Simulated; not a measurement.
The Im polarisability per area against photon energy computed for TeWSe (model structure).

Method: DFT, PBE, plane-wave PAW, default files, scalar-relativistic, independent-particle optical response without local fields. Settings: response mesh 21×21×1, line width 0.15 eV, cutoff 420 eV, fixed occupations, geometry relaxed. Values taken over the cell's volume include its vacuum. Excitons and phonon-assisted transitions are missing, and so are local fields; PBE gaps are as a rule too small, which pulls the onset down and the polarisability up.

The Im polarisability per area, E ∥ x or y has structure finer than the step of the table below, so its rows give means over 0.5 eV, whole bins alone (the curve runs from 0 to 15 eV). Peaks (eV: height): 2.15: 11.9, 3.05: 13.7, 3.60: 11.8, 4.50: 8.58.

The Im polarisability per area, E ∥ x or y by photon energy; means over each step:

| photon energy (eV) | Im polarisability per area, E ∥ x or y (Å) |
| --- | --- |
| 0.5 | 0 |
| 1.0 | 0.119 |
| 1.5 | 3.60 |
| 2.0 | 8.74 |
| 2.5 | 8.91 |
| 3.0 | 12.1 |
| 3.5 | 11.0 |
| 4.0 | 8.52 |
| 4.5 | 7.81 |
| 5.0 | 6.06 |
| 5.5 | 5.63 |
| 6.0 | 5.26 |
| 6.5 | 2.34 |
| 7.0 | 2.61 |
| 7.5 | 2.19 |
| 8.0 | 2.35 |
| 8.5 | 2.53 |
| 9.0 | 2.69 |
| 9.5 | 2.54 |
| 10.0 | 2.24 |
| 10.5 | 1.89 |
| 11.0 | 1.51 |
| 11.5 | 1.39 |
| 12.0 | 1.14 |
| 12.5 | 0.965 |
| 13.0 | 0.988 |
| 13.5 | 0.762 |
| 14.0 | 0.670 |
| 14.5 | 0.676 |

What does this show?

Distinct peaks of the Im polarisability per area, E ∥ x or y stand at 2.15, 3.05, 3.60 and 4.50 eV; the one at 3.05 eV is strongest. It passes 3 % of its top at 1.2 eV. Light drives vertical transitions, so the absorption sets in only above the least direct gap, 1.35 eV, apart from the broadening.

Run time: 86 s on 4 threads of Intel Xeon Platinum 8259CL at 2.50GHz (Skylake/Cascade Lake), shared host (SCF and optical response, PBE, TeWSe, 3 atoms, k-mesh 8×8×1, cutoff 420 eV, dense mesh 21×21×1).

[Hosts, paths, dates, database ids (printed as entryN), source tags and the programs' standing remarks are cut or masked in the printed files.]
